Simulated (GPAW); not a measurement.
## Near-edge structure at the F K edge of KPF6 (R-3)

What does one-electron theory with a core hole give for the F K edge of KPF6 (R-3)?

Method: X-ray absorption from dipole matrix elements to empty bands, plane-wave PAW LDA, in GPAW 26.7.0.

Most raw output is cut from this account.

### 1. The structure

It takes space group R-3 (No. 148, trigonal). Conventional cell: a = 7.119 Å, b = 7.119 Å, c = 6.983 Å, α = 90.00°, β = 90.00°, γ = 120.00°. Nearest to K lie 12 F at 2.82 to 2.87 Å. P has 6 F at 1.62 Å nearest. Nearest to F lie 1 P at 1.62 Å and 2 K at 2.82 to 2.87 Å. Farther neighbours and most contacts between anions are not listed.

As a file:

```cif
data_structure
_symmetry_space_group_name_H-M 'P 1'
_symmetry_Int_Tables_number 1
_cell_length_a 4.7232
_cell_length_b 4.7232
_cell_length_c 4.7232
_cell_angle_alpha 97.801
_cell_angle_beta 97.801
_cell_angle_gamma 97.801
_cell_volume 102.15
loop_
_atom_site_label
_atom_site_type_symbol
_atom_site_fract_x
_atom_site_fract_y
_atom_site_fract_z
_atom_site_occupancy
K1 K 0.50000 0.50000 0.50000 1
P2 P 0.00000 0.00000 0.00000 1
F3 F 0.92281 0.21813 0.26351 1
F4 F 0.73649 0.07719 0.78187 1
F5 F 0.78187 0.73649 0.07719 1
F6 F 0.07719 0.78187 0.73649 1
F7 F 0.21813 0.26351 0.92281 1
F8 F 0.26351 0.92281 0.21813 1
```

### 2. Ground state of the crystal

A plain self-consistent run shows whether there is a gap, which decides the set-up of the core-hole run.

Contents of scf.py:

```python
import numpy as np
from ase import Atoms
from ase.parallel import parprint, paropen
from gpaw import GPAW, PW, FermiDirac, Mixer, MixerDif, setup_paths
from gpaw.test import gen
setup_paths.insert(0, '.')
gen('F', name='nch1s', xcname='LDA', corehole=(1, 0, 0), write_xml=True)
from gpaw.mpi import world
world.barrier()

atoms = Atoms('KPF6',
    cell=[[3.55926063, 2.05494008, 2.32759476],
     [-3.55926063, 2.05494008, 2.32759476],
     [0, -4.10988016, 2.32759476]],
    scaled_positions=[[0.5, 0.5, 0.5],
     [0, 0, 0],
     [0.92280948, 0.21812741, 0.26350852],
     [0.73649148, 0.07719052, 0.78187259],
     [0.78187259, 0.73649148, 0.07719052],
     [0.07719052, 0.78187259, 0.73649148],
     [0.21812741, 0.26350852, 0.92280948],
     [0.26350852, 0.92280948, 0.21812741]],
    pbc=True)
atoms.calc = calc = GPAW(legacy_gpaw=True, mode=PW(500), xc='LDA', setups={2: 'nch1s'},
    kpts={'size': (6, 6, 6), 'gamma': True}, occupations=FermiDirac(0.05),
    charge=0, mixer=Mixer(0.1, 5, 50), maxiter=150,
    convergence={'density': 0.0001}, txt='scf.txt')
energy = atoms.get_potential_energy() + calc.get_reference_energy()
ef = calc.get_fermi_level()
out = dict(energy=energy, fermi=ef, forces=atoms.get_forces().tolist())
parprint(f'all-electron energy {energy:.4f} eV, Fermi level {ef:.4f} eV')
ev = np.array([[calc.get_eigenvalues(k, s) for k in range(len(calc.get_ibz_k_points()))] for s in range(calc.get_number_of_spins())])
out['homo'], out['lumo'], out['counts'] = ev[ev < ef].max(), ev[ev > ef].min(), sorted(set((ev < ef).sum((0, 2)).tolist()))
out['filled'] = (ev[:, 0] < ef).sum(1).tolist()
import json
with paropen('out.json', 'w') as f:
    json.dump(out, f)
```

Run with:

```console
OMP_NUM_THREADS=1 mpirun -n 4 gpaw python scf.py
```

Elapsed: 40 s, on 4 MPI ranks of Arm Neoverse V2, shared host; peak memory 0.26 GiB; 2.7 min of CPU time.

The mesh shows a gap of 7.28 eV, so the hole is first treated in a charged cell, without the excited electron.

### 3. Spectrum without a core hole, F atom 3

This cheap baseline ignores the attraction of the hole: it shows the absorber's empty states as they are in the ground state. The data set with a hole of occupation 0 only carries the core orbital.

The absorber has 1 P at 1.62 Å (terminal, site symmetry 1).

Contents of xas.py:

```python
import numpy as np
from ase import Atoms
from ase.parallel import parprint, paropen
from gpaw import GPAW, PW, FermiDirac, Mixer, MixerDif, setup_paths
from gpaw.test import gen
setup_paths.insert(0, '.')
gen('F', name='nch1s', xcname='LDA', corehole=(1, 0, 0), write_xml=True)
from gpaw.mpi import world
world.barrier()

atoms = Atoms('KPF6',
    cell=[[3.55926063, 2.05494008, 2.32759476],
     [-3.55926063, 2.05494008, 2.32759476],
     [0, -4.10988016, 2.32759476]],
    scaled_positions=[[0.5, 0.5, 0.5],
     [0, 0, 0],
     [0.92280948, 0.21812741, 0.26350852],
     [0.73649148, 0.07719052, 0.78187259],
     [0.78187259, 0.73649148, 0.07719052],
     [0.07719052, 0.78187259, 0.73649148],
     [0.21812741, 0.26350852, 0.92280948],
     [0.26350852, 0.92280948, 0.21812741]],
    pbc=True)
atoms.calc = calc = GPAW(legacy_gpaw=True, mode=PW(500), xc='LDA', setups={2: 'nch1s'},
    kpts={'size': (6, 6, 6), 'gamma': True}, occupations=FermiDirac(0.02),
    charge=0, mixer=Mixer(0.1, 5, 50), maxiter=150,
    convergence={'density': 0.0001}, txt='scf.txt')
energy = atoms.get_potential_energy() + calc.get_reference_energy()
ef = calc.get_fermi_level()
out = dict(energy=energy, fermi=ef, forces=atoms.get_forces().tolist())
parprint(f'all-electron energy {energy:.4f} eV, Fermi level {ef:.4f} eV')
ev = np.array([[calc.get_eigenvalues(k, s) for k in range(len(calc.get_ibz_k_points()))] for s in range(calc.get_number_of_spins())])
out['homo'], out['lumo'], out['counts'] = ev[ev < ef].max(), ev[ev > ef].min(), sorted(set((ev < ef).sum((0, 2)).tolist()))
out['filled'] = (ev[:, 0] < ef).sum(1).tolist()

from ase.units import Ha
from gpaw.xas import dipole_matrix_elements
nb = int(calc.get_number_of_electrons() / 2) + 64
top, nb = nb, nb + 8 + nb // 12
nscf = calc.fixed_density(kpts={'size': (5, 5, 5), 'gamma': True}, nbands=nb,
    convergence={'bands': top, 'eigenstates': 1e-5}, maxiter=60, txt='nscf.txt')
cell = atoms.cell.array
ops = [cell.T @ U.T @ np.linalg.inv(cell.T) for U in nscf.wfs.kd.symmetry.op_scc]
filled = [28]  # bands filled in the ground state, by spin
E = np.arange(-25, 34, 0.1)
fwhm = np.interp(E, [4, 25], [0.9, 3.5])
Y, X, zero, highest = 0, 0, 1e9, 1e9
for spin in range(nscf.get_number_of_spins()):
    wfs = nscf.wfs
    A = dipole_matrix_elements(wfs.setups[2])
    eps = np.zeros((wfs.kd.nibzkpts, nb))
    d = np.zeros((3, A.shape[1], wfs.kd.nibzkpts, nb), complex)
    for kpt in wfs.kpt_u:
        if kpt.s == spin and 2 in kpt.P_ani:
            eps[kpt.k] = kpt.eps_n * Ha
            d[:, :, kpt.k] = (kpt.weight * wfs.nspins / 2) ** 0.5 * np.inner(A, kpt.P_ani[2])
    world.sum(eps)
    world.sum(d)
    T = np.einsum('amkn,bmkn->abkn', d, d.conj()).real
    T = sum(np.einsum('ai,ijkn,bj->abkn', R, T, R) for R in ops) / len(ops)
    empty = np.ones_like(eps, bool) & (np.arange(nb) >= filled[spin])
    zero, highest = min(zero, eps[empty].min()), min(highest, eps[:, top - 1].min())
    lines = [(eps, T, empty)] if spin == 0 else lines + [(eps, T, empty)]
for eps, T, empty in lines:
    f = np.einsum('aakn->akn', T).reshape(3, -1)
    x = eps.ravel() - zero
    w = np.interp(x, E, fwhm) / 2.35482
    g = np.exp(-0.5 * ((E[:, None] - x) / w) ** 2) / (w * (2 * np.pi) ** 0.5)
    Y = Y + (f * empty.ravel()) @ g.T
    X = X + (f * ~empty.ravel()) @ g.T
out.update(E=E.round(2).tolist(), xas=Y.tolist(), xes=X.tolist(), zero=zero, valid=highest - zero, nk=len(eps), nb=nb)
for i in range(0, len(E), 10):
    parprint(f'{E[i]:7.2f}', *(f'{v:10.3e}' for v in Y[:, i]))
import json
with paropen('out.json', 'w') as f:
    json.dump(out, f)
```

Run with:

```console
OMP_NUM_THREADS=1 mpirun -n 4 gpaw python xas.py
```

Run time: 95 s. Hardware: 4 MPI ranks; peak memory 0.43 GiB; 6.3 min of CPU time.

The F K spectrum, F atom 3, no core hole (energy from the lowest empty level; intensity scaled to a mean of 1 over the first 20 eV; polarised curves are means over the symmetry-equivalent atoms):

```
E (eV)  isotropic  ε ⊥ c  ε ∥ c
  -2.0       0.00   0.00   0.00
  -1.5       0.00   0.00   0.00
  -1.0       0.00   0.00   0.00
  -0.5       0.00   0.00   0.00
   0.0       0.03   0.03   0.03
   0.5       0.12   0.12   0.13
   1.0       0.35   0.34   0.36
   1.5       0.95   0.96   0.94
   2.0       1.11   1.13   1.06
   2.5       0.46   0.46   0.46
   3.0       0.50   0.44   0.62
   3.5       0.98   0.86   1.22
   4.0       1.21   1.13   1.38
   4.5       1.30   1.25   1.41
   5.0       1.13   1.04   1.30
   5.5       0.92   0.80   1.15
   6.0       1.06   0.89   1.39
   6.5       1.75   1.51   2.23
   7.0       2.65   2.47   3.01
   7.5       2.83   2.86   2.77
   8.0       2.21   2.41   1.82
   8.5       1.62   1.84   1.19
   9.0       1.56   1.71   1.25
   9.5       1.80   1.90   1.61
  10.0       1.91   1.97   1.80
  10.5       1.71   1.75   1.64
  11.0       1.33   1.36   1.25
  11.5       0.94   0.99   0.84
  12.0       0.68   0.74   0.58
  12.5       0.56   0.61   0.47
  13.0       0.51   0.55   0.45
  13.5       0.49   0.51   0.46
  14.0       0.47   0.48   0.46
  14.5       0.46   0.46   0.46
  15.0       0.47   0.46   0.48
  15.5       0.49   0.48   0.50
  16.0       0.52   0.52   0.53
  16.5       0.55   0.55   0.56
  17.0       0.58   0.59   0.58
  17.5       0.61   0.62   0.61
  18.0       0.64   0.64   0.64
  18.5       0.66   0.66   0.67
  19.0       0.68   0.67   0.69
  19.5       0.69   0.68   0.70
  20.0       0.71   0.70   0.72
  20.5       0.74   0.72   0.76
  21.0       0.78   0.76   0.82
  21.5       0.83   0.80   0.89
  22.0       0.87   0.83   0.96
  22.5       0.92   0.86   1.03
  23.0       0.95   0.89   1.08
  23.5       0.97   0.91   1.10
  24.0       0.98   0.92   1.09
  24.5       0.96   0.91   1.05
  25.0       0.92   0.89   0.99
  25.5       0.87   0.85   0.91
  26.0       0.81   0.80   0.82
  26.5       0.75   0.75   0.75
  27.0       0.71   0.71   0.69
  27.5       0.68   0.68   0.66
  28.0       0.66   0.67   0.64
  28.5       0.66   0.67   0.64
  29.0       0.66   0.67   0.64
  29.5       0.66   0.67   0.64
  30.0       0.66   0.67   0.64
  30.5       0.65   0.66   0.63
  31.0       0.64   0.65   0.62
  31.5       0.62   0.64   0.59
  32.0       0.60   0.62   0.56
```

Main maxima below 24 eV (height): 1.8 eV (1.19), 4.5 eV (1.30), 7.3 eV (2.89), 9.9 eV (1.92) and 23.8 eV (0.98). A K edge sees empty p states on the absorber.

The same matrix elements for filled bands give the F K emission of F atom 3 (ground-state approximation; energy from the lowest empty level, largest value 1):

```
E (eV)  emission
-24.00      0.00
-23.25      0.00
-22.50      0.00
-21.75      0.00
-21.00      0.00
-20.25      0.00
-19.50      0.00
-18.75      0.00
-18.00      0.00
-17.25      0.00
-16.50      0.02
-15.75      0.06
-15.00      0.04
-14.25      0.00
-13.50      0.06
-12.75      0.37
-12.00      0.07
-11.25      0.25
-10.50      0.58
 -9.75      0.29
 -9.00      0.75
 -8.25      0.82
 -7.50      0.62
 -6.75      0.07
 -6.00      0.00
 -5.25      0.00
 -4.50      0.00
 -3.75      0.00
 -3.00      0.00
 -2.25      0.00
 -1.50      0.00
 -0.75      0.00
  0.00      0.00
  0.75      0.00
  1.50      0.00
  2.25      0.00
  3.00      0.00
```

Emission maxima: -15.4 eV (0.07), -12.8 eV (0.38), -10.4 eV (0.58) and -8.6 eV (1.00).

### 4. Supercell without a hole, the energy reference

The photon energy needs a difference of total energies, so the cell and mesh of the coming hole run are first run without a hole.

Contents of scf.py:

```python
import numpy as np
from ase import Atoms
from ase.parallel import parprint, paropen
from gpaw import GPAW, PW, FermiDirac, Mixer, MixerDif, setup_paths
from gpaw.test import gen
setup_paths.insert(0, '.')
gen('F', name='nch1s', xcname='LDA', corehole=(1, 0, 0), write_xml=True)
from gpaw.mpi import world
world.barrier()

atoms = Atoms('K3P3F18',
    cell=[[0, 0, 6.98278427],
     [7.11852126, 0, 0],
     [-3.55926063, 6.16482025, 0]],
    scaled_positions=[[0.5, 0, 0],
     [0.83333333, 0.66666667, 0.33333333],
     [0.16666667, 0.33333333, 0.66666667],
     [0, 0, 0],
     [0.33333333, 0.66666667, 0.33333333],
     [0.66666667, 0.33333333, 0.66666667],
     [0.46814847, 0.45466101, 0.20463995],
     [0.8014818, 0.12132768, 0.53797328],
     [0.13481514, 0.78799434, 0.87130662],
     [0.53185153, 0.20463995, 0.74997894],
     [0.86518486, 0.87130662, 0.08331227],
     [0.1985182, 0.53797328, 0.41664561],
     [0.53185153, 0.25002106, 0.45466101],
     [0.86518486, 0.91668773, 0.78799434],
     [0.1985182, 0.58335439, 0.12132768],
     [0.53185153, 0.54533899, 0.79536005],
     [0.86518486, 0.21200566, 0.12869338],
     [0.1985182, 0.87867232, 0.46202672],
     [0.46814847, 0.74997894, 0.54533899],
     [0.8014818, 0.41664561, 0.87867232],
     [0.13481514, 0.08331227, 0.21200566],
     [0.46814847, 0.79536005, 0.25002106],
     [0.8014818, 0.46202672, 0.58335439],
     [0.13481514, 0.12869338, 0.91668773]],
    pbc=True)
atoms.calc = calc = GPAW(legacy_gpaw=True, mode=PW(500), xc='LDA', setups={6: 'nch1s'},
    kpts={'size': (3, 3, 3), 'gamma': True}, occupations=FermiDirac(0.02),
    charge=0, mixer=Mixer(0.1, 5, 50), maxiter=150,
    convergence={'density': 0.0001}, txt='scf.txt')
energy = atoms.get_potential_energy() + calc.get_reference_energy()
ef = calc.get_fermi_level()
out = dict(energy=energy, fermi=ef, forces=atoms.get_forces().tolist())
parprint(f'all-electron energy {energy:.4f} eV, Fermi level {ef:.4f} eV')
ev = np.array([[calc.get_eigenvalues(k, s) for k in range(len(calc.get_ibz_k_points()))] for s in range(calc.get_number_of_spins())])
out['homo'], out['lumo'], out['counts'] = ev[ev < ef].max(), ev[ev > ef].min(), sorted(set((ev < ef).sum((0, 2)).tolist()))
out['filled'] = (ev[:, 0] < ef).sum(1).tolist()
import json
with paropen('out.json', 'w') as f:
    json.dump(out, f)
```

Run with:

```console
OMP_NUM_THREADS=1 mpirun -n 4 gpaw python scf.py
```

Elapsed: 97 s, on 4 MPI ranks; peak memory 0.43 GiB.

Reference energy: -125550.459 eV with the cores included.

### 5. Spectrum with FCH, F atom 3

The holes are 7.0 Å apart. In GPAW the data set carries the hole's charge, so charge=0 means a charged cell and charge=-1 a neutral one. The excited electron is left out and a uniform background balances the charge. After the field has converged, empty bands are computed with the density fixed and the dipole matrix elements are summed.

Contents of xas.py:

```python
import numpy as np
from ase import Atoms
from ase.parallel import parprint, paropen
from gpaw import GPAW, PW, FermiDirac, Mixer, MixerDif, setup_paths
from gpaw.test import gen
setup_paths.insert(0, '.')
gen('F', name='fch1s', xcname='LDA', corehole=(1, 0, 1), write_xml=True)
from gpaw.mpi import world
world.barrier()

atoms = Atoms('K3P3F18',
    cell=[[0, 0, 6.98278427],
     [7.11852126, 0, 0],
     [-3.55926063, 6.16482025, 0]],
    scaled_positions=[[0.5, 0, 0],
     [0.83333333, 0.66666667, 0.33333333],
     [0.16666667, 0.33333333, 0.66666667],
     [0, 0, 0],
     [0.33333333, 0.66666667, 0.33333333],
     [0.66666667, 0.33333333, 0.66666667],
     [0.46814847, 0.45466101, 0.20463995],
     [0.8014818, 0.12132768, 0.53797328],
     [0.13481514, 0.78799434, 0.87130662],
     [0.53185153, 0.20463995, 0.74997894],
     [0.86518486, 0.87130662, 0.08331227],
     [0.1985182, 0.53797328, 0.41664561],
     [0.53185153, 0.25002106, 0.45466101],
     [0.86518486, 0.91668773, 0.78799434],
     [0.1985182, 0.58335439, 0.12132768],
     [0.53185153, 0.54533899, 0.79536005],
     [0.86518486, 0.21200566, 0.12869338],
     [0.1985182, 0.87867232, 0.46202672],
     [0.46814847, 0.74997894, 0.54533899],
     [0.8014818, 0.41664561, 0.87867232],
     [0.13481514, 0.08331227, 0.21200566],
     [0.46814847, 0.79536005, 0.25002106],
     [0.8014818, 0.46202672, 0.58335439],
     [0.13481514, 0.12869338, 0.91668773]],
    pbc=True)
atoms.calc = calc = GPAW(legacy_gpaw=True, mode=PW(500), xc='LDA', setups={6: 'fch1s'},
    kpts={'size': (3, 3, 3), 'gamma': True}, occupations=FermiDirac(0.02),
    charge=0, mixer=Mixer(0.1, 5, 50), maxiter=150,
    convergence={'density': 0.0001}, txt='scf.txt')
energy = atoms.get_potential_energy() + calc.get_reference_energy()
ef = calc.get_fermi_level()
out = dict(energy=energy, fermi=ef, forces=atoms.get_forces().tolist())
parprint(f'all-electron energy {energy:.4f} eV, Fermi level {ef:.4f} eV')
ev = np.array([[calc.get_eigenvalues(k, s) for k in range(len(calc.get_ibz_k_points()))] for s in range(calc.get_number_of_spins())])
out['homo'], out['lumo'], out['counts'] = ev[ev < ef].max(), ev[ev > ef].min(), sorted(set((ev < ef).sum((0, 2)).tolist()))
out['filled'] = (ev[:, 0] < ef).sum(1).tolist()

from ase.units import Ha
from gpaw.xas import dipole_matrix_elements
nb = int(calc.get_number_of_electrons() / 2) + 185
top, nb = nb, nb + 8 + nb // 12
nscf = calc.fixed_density(kpts={'size': (3, 4, 4), 'gamma': True}, nbands=nb,
    convergence={'bands': top, 'eigenstates': 1e-5}, maxiter=60, txt='nscf.txt')
cell = atoms.cell.array
ops = [cell.T @ U.T @ np.linalg.inv(cell.T) for U in nscf.wfs.kd.symmetry.op_scc]
filled = [84]  # bands filled in the ground state, by spin
E = np.arange(-6, 34, 0.1)
fwhm = np.interp(E, [4, 25], [0.9, 3.5])
Y, X, zero, highest = 0, 0, 1e9, 1e9
for spin in range(nscf.get_number_of_spins()):
    wfs = nscf.wfs
    A = dipole_matrix_elements(wfs.setups[6])
    eps = np.zeros((wfs.kd.nibzkpts, nb))
    d = np.zeros((3, A.shape[1], wfs.kd.nibzkpts, nb), complex)
    for kpt in wfs.kpt_u:
        if kpt.s == spin and 6 in kpt.P_ani:
            eps[kpt.k] = kpt.eps_n * Ha
            d[:, :, kpt.k] = (kpt.weight * wfs.nspins / 2) ** 0.5 * np.inner(A, kpt.P_ani[6])
    world.sum(eps)
    world.sum(d)
    T = np.einsum('amkn,bmkn->abkn', d, d.conj()).real
    T = sum(np.einsum('ai,ijkn,bj->abkn', R, T, R) for R in ops) / len(ops)
    empty = np.ones_like(eps, bool) & (np.arange(nb) >= filled[spin])
    zero, highest = min(zero, eps[empty].min()), min(highest, eps[:, top - 1].min())
    lines = [(eps, T, empty)] if spin == 0 else lines + [(eps, T, empty)]
for eps, T, empty in lines:
    f = np.einsum('aakn->akn', T).reshape(3, -1)
    x = eps.ravel() - zero
    w = np.interp(x, E, fwhm) / 2.35482
    g = np.exp(-0.5 * ((E[:, None] - x) / w) ** 2) / (w * (2 * np.pi) ** 0.5)
    Y = Y + (f * empty.ravel()) @ g.T
    X = X + (f * ~empty.ravel()) @ g.T
out.update(E=E.round(2).tolist(), xas=Y.tolist(), xes=X.tolist(), zero=zero, valid=highest - zero, nk=len(eps), nb=nb)
for i in range(0, len(E), 10):
    parprint(f'{E[i]:7.2f}', *(f'{v:10.3e}' for v in Y[:, i]))
import json
with paropen('out.json', 'w') as f:
    json.dump(out, f)
```

Run with:

```console
OMP_NUM_THREADS=1 mpirun -n 4 gpaw python xas.py
```

Elapsed: 10 min, on 4 MPI ranks; peak memory 0.9 GiB.

The F K spectrum, F atom 3, full core hole (charged cell) (energy from the lowest empty level; intensity scaled to a mean of 1 over the first 20 eV; polarised curves are means over the symmetry-equivalent atoms):

```
E (eV)  isotropic  ε ⊥ c  ε ∥ c
  -2.0       0.00   0.00   0.00
  -1.4       0.00   0.00   0.00
  -0.8       0.09   0.09   0.09
  -0.2       1.78   1.77   1.81
   0.4       3.16   3.14   3.20
   1.0       0.51   0.50   0.51
   1.6       0.14   0.13   0.14
   2.2       0.54   0.53   0.56
   2.8       0.55   0.56   0.53
   3.4       0.72   0.53   1.10
   4.0       1.84   1.47   2.60
   4.6       2.82   2.82   2.82
   5.2       2.42   2.45   2.36
   5.8       1.83   1.74   1.99
   6.4       1.72   1.65   1.87
   7.0       1.50   1.60   1.31
   7.6       1.15   1.32   0.79
   8.2       1.14   1.36   0.69
   8.8       1.34   1.56   0.91
   9.4       1.36   1.44   1.20
  10.0       1.13   1.11   1.17
  10.6       0.79   0.78   0.82
  11.2       0.55   0.55   0.53
  11.8       0.41   0.42   0.39
  12.4       0.33   0.35   0.30
  13.0       0.31   0.33   0.27
  13.6       0.32   0.34   0.29
  14.2       0.36   0.36   0.36
  14.8       0.41   0.40   0.43
  15.4       0.47   0.45   0.51
  16.0       0.54   0.52   0.58
  16.6       0.62   0.59   0.66
  17.2       0.69   0.67   0.74
  17.8       0.76   0.74   0.80
  18.4       0.81   0.79   0.85
  19.0       0.84   0.82   0.88
  19.6       0.86   0.84   0.90
  20.2       0.89   0.86   0.94
  20.8       0.95   0.91   1.02
  21.4       1.03   0.98   1.12
  22.0       1.10   1.05   1.21
  22.6       1.14   1.08   1.25
  23.2       1.11   1.06   1.21
  23.8       1.03   0.99   1.11
  24.4       0.92   0.89   0.98
  25.0       0.81   0.80   0.84
  25.6       0.73   0.73   0.74
  26.2       0.67   0.68   0.66
  26.8       0.64   0.66   0.61
  27.4       0.64   0.66   0.59
  28.0       0.64   0.67   0.58
  28.6       0.65   0.68   0.59
  29.2       0.67   0.70   0.62
  29.8       0.69   0.72   0.64
  30.4       0.71   0.73   0.66
  31.0       0.72   0.74   0.67
  31.6       0.71   0.73   0.67
```

Main maxima below 24 eV (height): 0.2 eV (3.41), 2.5 eV (0.61), 4.7 eV (2.85), 9.1 eV (1.38) and 22.6 eV (1.14). 

The hole costs E(hole) − E(ground) = 686.80 eV, and the lowest empty level of the hole cell on the spectrum's mesh lies at 5.43 eV, which puts the zero at 692.23 eV. One term is added: -9.89 eV, since the hole is spin-paired here and a spin-polarised one costs that much less in the free atom (computed apart). The photon energy is then 682.34 eV. The functional and the charged cell's background leave an error in such absolute values: in the free atom LDA prices this hole 4.7 eV below PBE (computed apart), and PBE is itself good to a few eV.

(Part 1 of 2 ends here.)

[Logs are printed without paths, hosts, clocks, repeated set-up lines and the standing remarks that a program may print on its own settings, such as how far it seeks lower states.]

[Hosts, paths, dates, database ids (printed as entryN), source tags and the programs' standing remarks are cut or masked in the printed files.]

[Lists of maxima count a maximum above −3 eV only where it reaches 4 % of the highest in the window and stands out from its surroundings by 2 % of it (1.5 % where it reaches 55 %); shoulders and weaker maxima are passed over, and of the rest the first, up to two pre-edge ones and the few strongest are named.]
